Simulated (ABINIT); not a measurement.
## Pb (Lead): phonons and their coupling to the electrons

Aim: phonons of metallic Pb (Lead) and how strongly they couple to the electrons.

Method: DFT LDA, scalar-relativistic, plane waves, PseudoDojo norm-conserving pseudopotentials, in ABINIT 10.8.3.

Most raw output is cut from this account.

## 1. The structure

The structure is cubic, space group Fm-3m (No. 225). Conventional cell: a = 4.950 Å, b = 4.950 Å, c = 4.950 Å, α = 90.00°, β = 90.00°, γ = 90.00°. Pb has 12 Pb at 3.50 Å nearest.

Coordinates:

```cif
data_structure
_symmetry_space_group_name_H-M 'P 1'
_symmetry_Int_Tables_number 1
_cell_length_a 3.5002
_cell_length_b 3.5002
_cell_length_c 3.5002
_cell_angle_alpha 60.000
_cell_angle_beta 60.000
_cell_angle_gamma 60.000
_cell_volume 30.32
loop_
_atom_site_label
_atom_site_type_symbol
_atom_site_fract_x
_atom_site_fract_y
_atom_site_fract_z
_atom_site_occupancy
Pb1 Pb 0.00000 0.00000 0.00000 1
```

## 2. A first look

A first run with smearing and empty bands tells whether the crystal has a gap, which decides between fixed occupations and smearing later on.

probe.abi reads:

```
# ground state
tolvrs 1.0d-08
prtden 1
prtwf 1

# basis, mesh and filling
ecut 24.0
ngkpt 6 6 6
nshiftk 1
shiftk 0.0 0.0 0.0
istwfk *1
occopt 7
tsmear 0.005
nband 13
nstep 100
diemac 9.0
prtebands 0
prtgsr 0

# cell and atoms
acell 3*1.0 Angstrom
rprim 
    0.0 2.47502 2.47502
    2.47502 0.0 2.47502
    2.47502 2.47502 0.0
ntypat 1
znucl 82
natom 1
typat 1
xred 
    0.0 0.0 0.0
pp_dirpath "./pseudo"
pseudos "Pb.upf"
```

Launch:

```console
> OMP_NUM_THREADS=1 mpirun -n 8 abinit probe.abi > probe.log
```

Elapsed: 2.3 s, on 8 MPI ranks of Arm Neoverse V1, shared host.

This step gave:

```
volume per atom   : 30.32 Å³
pressure          : -1.776 GPa
gap on the k-mesh : 0 eV
```

No gap opens on this mesh, so smearing is kept; the printed pressure holds the stress of the finite basis too.

## 3. Relaxing the cell and atoms

The harmonic expansion needs vanishing forces, and a free crystal bears no stress, so cell and atoms are brought to rest. Stress is more sensitive to the basis than forces are: the last 3 Ha under the cutoff are smoothed with ecutsm, and the cutoff is raised above that of the later runs.

relax.abi reads:

```
# relaxation
ionmov 2
optcell 2
dilatmx 1.08
ntime 40
tolmxf 1.0d-05
tolvrs 1.0d-14
prtwf 0
prtden 0
chksymtnons 0

# basis, mesh and filling
ecut 31.0
ecutsm 3.0
ngkpt 10 10 10
nshiftk 1
shiftk 0.0 0.0 0.0
istwfk *1
occopt 7
tsmear 0.01
nband 13
nstep 100
diemac 1000000.0
prtebands 0
prtgsr 0

# cell and atoms
acell 3*1.0 Angstrom
rprim 
    0.0 2.47502 2.47502
    2.47502 0.0 2.47502
    2.47502 2.47502 0.0
ntypat 1
znucl 82
natom 1
typat 1
xred 
    0.0 0.0 0.0
pp_dirpath "./pseudo"
pseudos "Pb.upf"
```

Launch:

```console
> OMP_NUM_THREADS=1 mpirun -n 8 abinit relax.abi > relax.log
```

Wall time 24 s (8 MPI ranks).

Relaxation path:

| step | energy less that of the first step (eV) | largest force (eV/Å) | volume (Å³) |
| --- | --- | --- | --- |
| 1 | 0.0000 | 0.0000 | 30.32 |
| 2 | -0.0024 | 0.0000 | 30.13 |
| 3 | -0.0092 | 0.0000 | 28.88 |
| 4 | -0.0093 | 0.0000 | 28.98 |
| 5 | -0.0093 | 0.0000 | 28.98 |

| conventional cell, symmetrised | before | after | change |
| --- | --- | --- | --- |
| a (Å) | 4.950 | 4.876 | -1.5 % |
| b (Å) | 4.950 | 4.876 | -1.5 % |
| c (Å) | 4.950 | 4.876 | -1.5 % |
| volume (Å³/atom) | 30.32 | 28.98 | -4.4 % |

The relaxed structure:

```
Pb
1.0
     0.00000    2.43787    2.43787
     2.43787    0.00000    2.43787
     2.43787    2.43787    0.00000
Pb
1
Direct
  0.00000 0.00000 0.00000
```

Read from the output:

```
volume per atom : 28.98 Å³
pressure        : -6.65e-5 GPa
```

The volume changes by -4.4 % in this run and stands -4.4 % from the first cell.

## 4. Self-consistent run for the response

First-order wavefunctions inherit every error of the ground state, hence the very tight tolvrs. Smearing stays on, as the first look found no gap above 0.3 eV.

gs.abi reads:

```
# ground state
tolvrs 1.0d-16
prtden 1
prtwf 1

# basis, mesh and filling
ecut 24.0
ngkpt 12 12 12
nshiftk 1
shiftk 0.0 0.0 0.0
istwfk *1
occopt 7
tsmear 0.01
nband 13
nstep 100
diemac 1000000.0
prtebands 0
prtgsr 0

# cell and atoms
acell 3*1.0 Angstrom
rprim 
    0.0 2.437870892 2.437870892
    2.437870892 0.0 2.437870892
    2.437870892 2.437870892 0.0
ntypat 1
znucl 82
natom 1
typat 1
xred 
    0.0 0.0 0.0
pp_dirpath "./pseudo"
pseudos "Pb.upf"
```

Launch:

```console
> OMP_NUM_THREADS=1 mpirun -n 8 abinit gs.abi > gs.log
```

Elapsed: 5.9 s, on 8 MPI ranks.

Read from the output:

| Item | Value |
| --- | --- |
| pressure | -0.3752 GPa |

The cell stands at -0.38 GPa: the relaxation ran with a smoothed and higher cutoff and on another k mesh.

## 5. Zone-centre response

At q = 0 one unit cell holds all displacements. The response is solved for single atoms along the cell's directions, and symmetry skips those that follow from others. The crystal is treated as a metal, which screens a static field, so no field response is asked.

dfpt_gamma.abi reads:

```

# common to the responses
getwfk_filepath "gso_WFK"
kptopt 2
nqpt 1
qpt 0.0 0.0 0.0
asr 0
chneut 0

# displacements
rfphon 1
rfatpol 1 1
rfdir 1 1 1
tolvrs 1.0d-10
prtwf 0
prtpot 1

# basis, mesh and filling
ecut 24.0
ngkpt 12 12 12
nshiftk 1
shiftk 0.0 0.0 0.0
istwfk *1
occopt 7
tsmear 0.01
nband 13
nstep 100
diemac 1000000.0
prtebands 0
prtgsr 0

# cell and atoms
acell 3*1.0 Angstrom
rprim 
    0.0 2.437870892 2.437870892
    2.437870892 0.0 2.437870892
    2.437870892 2.437870892 0.0
ntypat 1
znucl 82
natom 1
typat 1
xred 
    0.0 0.0 0.0
pp_dirpath "./pseudo"
pseudos "Pb.upf"
```

Launch:

```console
> OMP_NUM_THREADS=1 mpirun -n 8 abinit dfpt_gamma.abi > dfpt_gamma.log
```

The job ended after 18 s (8 MPI ranks; 2.3 min of CPU time).

With one atom there are acoustic modes alone, which should vanish; they come out at 4.64 cm⁻¹ in size, the error that the sum rule removes later.

## 6. Linear response on the mesh

Linear response treats each wavevector of the 4×4×4 mesh in the unit cell; the first-order potentials are kept for the electron-phonon matrix elements.

dfpt_q.abi reads:

```
ndtset 7

# wavevectors
qpt1 0.25 0.0 0.0
qpt2 0.5 0.0 0.0
qpt3 0.25 0.25 0.0
qpt4 0.5 0.25 0.0
qpt5 -0.25 0.25 0.0
qpt6 0.5 0.5 0.0
qpt7 -0.25 0.5 0.25

# displacements
getwfk_filepath "gso_WFK"
getwfq_filepath "gso_WFK"
kptopt 3
nqpt 1
rfphon 1
rfatpol 1 1
rfdir 1 1 1
tolvrs 1.0d-10
prtwf 0
prtpot 1

# basis, mesh and filling
ecut 24.0
ngkpt 12 12 12
nshiftk 1
shiftk 0.0 0.0 0.0
istwfk *1
occopt 7
tsmear 0.01
nband 13
nstep 100
diemac 1000000.0
prtebands 0
prtgsr 0

# cell and atoms
acell 3*1.0 Angstrom
rprim 
    0.0 2.437870892 2.437870892
    2.437870892 0.0 2.437870892
    2.437870892 2.437870892 0.0
ntypat 1
znucl 82
natom 1
typat 1
xred 
    0.0 0.0 0.0
pp_dirpath "./pseudo"
pseudos "Pb.upf"
```

Launch:

```console
> OMP_NUM_THREADS=1 mpirun -n 8 abinit dfpt_q.abi > dfpt_q.log
```

Run time: 19 min. Hardware: 8 MPI ranks.

This step gave:

```
lowest mode on the q mesh (acoustic ones at the zone centre apart) : 24.41 cm⁻¹
```

Frequencies (cm⁻¹) before the sum rule at the irreducible wavevectors but Γ, which is solved apart; negative means imaginary. Frequencies by wavevector:

| q (fractions) | star | mode 1 | mode 2 | mode 3 |
| --- | --- | --- | --- | --- |
| 0.25 0 0 | 8 | 24.41 | 24.41 | 56.87 |
| 0.5 0 0 | 4 | 33.87 | 33.87 | 75.98 |
| 0.25 0.25 0 | 6 | 36.35 | 36.35 | 60.06 |
| 0.5 0.25 0 | 24 | 40.94 | 54.03 | 69.26 |
| -0.25 0.25 0 | 12 | 35.17 | 53.79 | 66.24 |
| 0.5 0.5 0 | 3 | 36.75 | 36.75 | 70.33 |
| -0.25 0.5 0.25 | 6 | 51.98 | 57.76 | 57.76 |

## 7. Interpolated phonon bands

anaddb transforms the dynamical matrices to force constants and back along the path; points of the mesh come back as solved, but for the sum rule and, in polar crystals, the LO-TO term at Γ; the rest is interpolation.

anaddb.abi reads:

```
ddb_filepath "all_DDB"
output_file "anaddb.abo"
outdata_prefix "anaddb"
ifcflag 1
ngqpt 4 4 4
nqshft 1
q1shft 0.0 0.0 0.0
asr 1
chneut 0
dipdip 0
dipquad 0
quadquad 0
enunit 0
eivec 0
nph1l 62
qph1l 
    0.0 0.0 0.0 1.0
    0.05 0.0 0.05 1.0
    0.1 0.0 0.1 1.0
    0.15 0.0 0.15 1.0
    0.2 0.0 0.2 1.0
    0.25 0.0 0.25 1.0
    0.3 0.0 0.3 1.0
    0.35 0.0 0.35 1.0
    0.4 0.0 0.4 1.0
    0.45 0.0 0.45 1.0
    0.5 0.0 0.5 1.0
    0.5125 0.025 0.5125 1.0
    0.525 0.05 0.525 1.0
    0.5375 0.075 0.5375 1.0
    0.55 0.1 0.55 1.0
    0.5625 0.125 0.5625 1.0
    0.575 0.15 0.575 1.0
    0.5875 0.175 0.5875 1.0
    0.6 0.2 0.6 1.0
    0.6125 0.225 0.6125 1.0
    0.625 0.25 0.625 1.0
    0.375 0.375 0.75 1.0
    0.3375 0.3375 0.675 1.0
    0.3 0.3 0.6 1.0
    0.2625 0.2625 0.525 1.0
    0.225 0.225 0.45 1.0
    0.1875 0.1875 0.375 1.0
    0.15 0.15 0.3 1.0
    0.1125 0.1125 0.225 1.0
    0.075 0.075 0.15 1.0
    0.0375 0.0375 0.075 1.0
    0.0 0.0 0.0 1.0
    0.05 0.05 0.05 1.0
    0.1 0.1 0.1 1.0
    0.15 0.15 0.15 1.0
    0.2 0.2 0.2 1.0
    0.25 0.25 0.25 1.0
    0.3 0.3 0.3 1.0
    0.35 0.35 0.35 1.0
    0.4 0.4 0.4 1.0
    0.45 0.45 0.45 1.0
    0.5 0.5 0.5 1.0
    0.5 0.475 0.525 1.0
    0.5 0.45 0.55 1.0
    0.5 0.425 0.575 1.0
    0.5 0.4 0.6 1.0
    0.5 0.375 0.625 1.0
    0.5 0.35 0.65 1.0
    0.5 0.325 0.675 1.0
    0.5 0.3 0.7 1.0
    0.5 0.275 0.725 1.0
    0.5 0.25 0.75 1.0
    0.5 0.225 0.725 1.0
    0.5 0.2 0.7 1.0
    0.5 0.175 0.675 1.0
    0.5 0.15 0.65 1.0
    0.5 0.125 0.625 1.0
    0.5 0.1 0.6 1.0
    0.5 0.075 0.575 1.0
    0.5 0.05 0.55 1.0
    0.5 0.025 0.525 1.0
    0.5 0.0 0.5 1.0
```

mrgddb.in reads:

```
all_DDB
merged
8
dfpt_gammao_DDB
dfpt_qo_DS1_DDB
dfpt_qo_DS2_DDB
dfpt_qo_DS3_DDB
dfpt_qo_DS4_DDB
dfpt_qo_DS5_DDB
dfpt_qo_DS6_DDB
dfpt_qo_DS7_DDB
```

Launch:

```console
> mrgddb < mrgddb.in > mrgddb.log
> OMP_NUM_THREADS=1 anaddb anaddb.abi > anaddb.log
```

Elapsed: 0.52 s, on 1 thread.

Numbers from this step:

| Quantity | Value |
| --- | --- |
| lowest frequency on the path | 0 cm⁻¹ |

Anaddb. Phonon branches along the path, in cm⁻¹:

| point | branch 1 | branch 2 | branch 3 |
| --- | --- | --- | --- |
| Γ | 0 | 0 | 0 |
| halfway | 37 | 37 | 60 |
| X | 37 | 37 | 70 |
| halfway | 38 | 44 | 70 |
| U | 40 | 57 | 67 |
| jump to K | 40 | 57 | 67 |
| halfway | 28 | 43 | 60 |
| Γ | 0 | 0 | 0 |
| halfway | 25 | 25 | 57 |
| L | 34 | 34 | 76 |
| halfway | 42 | 54 | 70 |
| W | 52 | 58 | 58 |
| halfway | 44 | 46 | 68 |
| X | 37 | 37 | 70 |

All branches are real along the path.

## 8. Density of states

Sums over the zone need many more wavevectors than were solved, so the interpolation is sampled on a dense mesh.

anaddb.abi reads:

```
ddb_filepath "all_DDB"
output_file "anaddb.abo"
outdata_prefix "anaddb"
ifcflag 1
ngqpt 4 4 4
nqshft 1
q1shft 0.0 0.0 0.0
asr 1
chneut 0
dipdip 0
dipquad 0
quadquad 0
prtdos 2
ng2qpt 16 16 16
dosdeltae 4.5563e-06
ntemper 11
temperinc 100.0
tempermin 0.0
```

Launch:

```console
> OMP_NUM_THREADS=1 anaddb anaddb.abi > anaddb.log
```

It took 0.55 s on 1 thread.

This step gave:

| Quantity | Value |
| --- | --- |
| share of modes beyond 3i cm⁻¹ on the dense interpolated mesh | 0 |
| zero-point energy per atom | 9.27 meV |
| heat capacity at 300 K | 24.82 J/(mol atoms K) |
| vibrational entropy at 300 K | 61.88 J/(mol atoms K) |

The phonon density of states has structure finer than the step of the table below, so its rows give means over 5 cm⁻¹, whole bins alone (the curve runs from -30 to 106 cm⁻¹). Peaks (cm⁻¹: height): 41.0: 0.155, 69.0: 0.133.

Tetrahedra. Phonon density of states against wavenumber; means over each step:

| wavenumber (cm⁻¹) | phonon density of states (1/cm⁻¹/cell) |
| --- | --- |
| 0 | 1.0e-5 |
| 5 | 2.4e-4 |
| 10 | 0.00169 |
| 15 | 0.00435 |
| 20 | 0.00849 |
| 25 | 0.0150 |
| 30 | 0.0267 |
| 35 | 0.0541 |
| 40 | 0.110 |
| 45 | 0.0792 |
| 50 | 0.0529 |
| 55 | 0.0511 |
| 60 | 0.0298 |
| 65 | 0.0638 |
| 70 | 0.0886 |
| 75 | 0.0122 |
| 80 | 0 |

Harmonic thermodynamic functions per atom, summed over the density of states scaled to three modes an atom; melting is ignored. Thermodynamic functions:

| T (K) | F_vib (meV/atom) | S (J/mol-atom/K) | C_V (J/mol-atom/K) |
| --- | --- | --- | --- |
| 0 | 9.27 | 0 | 0 |
| 50 | 5.22 | 19.28 | 20.91 |
| 100 | -9.22 | 34.98 | 23.83 |
| 200 | -55.16 | 51.84 | 24.66 |
| 300 | -114.4 | 61.88 | 24.82 |
| 400 | -182.4 | 69.03 | 24.87 |
| 500 | -257 | 74.58 | 24.9 |
| 600 | -336.7 | 79.12 | 24.91 |
| 700 | -420.7 | 82.96 | 24.92 |
| 800 | -508.5 | 86.29 | 24.93 |
| 900 | -599.5 | 89.22 | 24.93 |
| 1000 | -693.3 | 91.85 | 24.93 |

At 300 K the heat capacity has reached 99 % of the Dulong-Petit value.

## 9. Levels on a dense mesh

The coupling is a sum over pairs of states at the Fermi level and needs a much denser mesh than the density does.

nscf.abi reads:

```
# bands on a dense mesh
iscf -2
getden_filepath "gso_DEN"
tolwfr 1.0d-16
nbdbuf 2
prtwf 1

# basis, mesh and filling
ecut 24.0
ngkpt 24 24 24
nshiftk 1
shiftk 0.0 0.0 0.0
istwfk *1
occopt 7
tsmear 0.01
nband 13
nstep 100
diemac 1000000.0
prtebands 0
prtgsr 0

# cell and atoms
acell 3*1.0 Angstrom
rprim 
    0.0 2.437870892 2.437870892
    2.437870892 0.0 2.437870892
    2.437870892 2.437870892 0.0
ntypat 1
znucl 82
natom 1
typat 1
xred 
    0.0 0.0 0.0
pp_dirpath "./pseudo"
pseudos "Pb.upf"
```

Launch:

```console
> OMP_NUM_THREADS=1 mpirun -n 8 abinit nscf.abi > nscf.log
```

Elapsed: 21 s, on 8 MPI ranks.

## 10. Coupling on the Fermi surface

The double-delta sum over the Fermi surface is done by tetrahedra, which need no width.

eph.abi reads:

```
# electron-phonon driver
optdriver 7
eph_task 1
getwfk_filepath "nscfo_WFK"
getddb_filepath "all_DDB"
getdvdb_filepath "all_DVDB"
ddb_ngqpt 4 4 4
eph_intmeth 2
eph_fsewin 0.15
symdynmat 0
dipdip 0
dipquad 0
quadquad 0
ph_ngqpt 12 12 12
ph_nqshift 1
ph_qshift 0.0 0.0 0.0
ph_intmeth 1
ph_smear 3.0 meV
ph_ndivsm 8
ph_nqpath 3
ph_qpath 
    0.0 0.0 0.0
    0.5 0.0 0.5
    0.625 0.25 0.625
prtphdos 0

# basis, mesh and filling
ecut 24.0
ngkpt 24 24 24
nshiftk 1
shiftk 0.0 0.0 0.0
istwfk *1
occopt 7
tsmear 0.01
nband 13
nstep 100
diemac 1000000.0
prtebands 0
prtgsr 0

# cell and atoms
acell 3*1.0 Angstrom
rprim 
    0.0 2.437870892 2.437870892
    2.437870892 0.0 2.437870892
    2.437870892 2.437870892 0.0
ntypat 1
znucl 82
natom 1
typat 1
xred 
    0.0 0.0 0.0
pp_dirpath "./pseudo"
pseudos "Pb.upf"
```

Launch:

```console
> mrgdv merge all_DVDB dfpt_gammao_POT1 dfpt_qo_DS1_POT1 dfpt_qo_DS1_POT2 dfpt_qo_DS2_POT1 dfpt_qo_DS2_POT2 dfpt_qo_DS3_POT1 dfpt_qo_DS4_POT1 dfpt_qo_DS4_POT2 dfpt_qo_DS4_POT3 dfpt_qo_DS5_POT1 dfpt_qo_DS5_POT3 dfpt_qo_DS6_POT1 dfpt_qo_DS7_POT1 dfpt_qo_DS7_POT2
> OMP_NUM_THREADS=1 mpirun -n 8 abinit eph.abi > eph.log
```

It took 47 s on 8 MPI ranks; 6.3 min of CPU time.

Read from the output:

```
electron-phonon coupling constant                   : 1.643
density of states at the Fermi level                : 0.4973 states/eV/cell
logarithmic mean frequency weighted by the coupling : 76.4 K
```

Couplings of single modes at the solved wavevectors; frequencies and widths converted from Hartree. Mode couplings:

| q (fractions) | mode | frequency (cm⁻¹) | lambda | linewidth (GHz) |
| --- | --- | --- | --- | --- |
| 0.25 0 0 | 1 | 24.8 | 0.5959 | 2.14 |
| 0.25 0 0 | 2 | 24.8 | 0.5959 | 2.14 |
| 0.25 0 0 | 3 | 57.1 | 0.5119 | 9.68 |
| 0.5 0 0 | 1 | 34.2 | 0.2805 | 1.9 |
| 0.5 0 0 | 2 | 34.2 | 0.2805 | 1.9 |
| 0.5 0 0 | 3 | 76.1 | 0.2361 | 7.94 |
| 0.25 0.25 0 | 1 | 36.6 | 0.3089 | 2.41 |
| 0.25 0.25 0 | 2 | 36.6 | 0.3089 | 2.41 |
| 0.25 0.25 0 | 3 | 60.2 | 0.5299 | 11.16 |
| 0.5 0.25 0 | 1 | 41.2 | 0.286 | 2.82 |
| 0.5 0.25 0 | 2 | 54.2 | 0.1282 | 2.19 |
| 0.5 0.25 0 | 3 | 69.4 | 0.283 | 7.92 |
| -0.25 0.25 0 | 1 | 35.5 | 0.3758 | 2.75 |
| -0.25 0.25 0 | 2 | 54 | 0.2359 | 3.99 |
| -0.25 0.25 0 | 3 | 66.4 | 3.784 | 96.86 |
| 0.5 0.5 0 | 1 | 37 | 0.3681 | 2.93 |
| 0.5 0.5 0 | 2 | 37 | 0.3681 | 2.93 |
| 0.5 0.5 0 | 3 | 70.5 | 0.4705 | 13.57 |
| -0.25 0.5 0.25 | 1 | 52.2 | 0.4175 | 6.6 |
| -0.25 0.5 0.25 | 2 | 57.9 | 0.487 | 9.49 |
| -0.25 0.5 0.25 | 3 | 57.9 | 0.487 | 9.49 |

ω_log is not in the output file: it is worked out here from the mode couplings with the weights of the stars. The run also writes an interpolated α²F; it is smeared by 3 meV, which distorts soft spectra, and is not used here.

λ sums to 1.6 on the q mesh, where the acoustic modes at Γ count as zero; the strongest single coupling, 3.8, is that of mode 3 at q = (-0.25 0.25 0) (the Gaussian sums give totals of 1.6 and 1.1), a spike that the Gaussian sums don't show.

(Part 1 of 2 ends here.)

[Host names and launcher messages were left out of these logs when they were recorded.]

[Logs are printed without paths, hosts, clocks, repeated set-up lines and the standing remarks that a program may print on its own settings, such as how far it seeks lower states.]

[Hosts, paths, dates, database ids (printed as entryN), source tags and the programs' standing remarks are cut or masked in the printed files.]
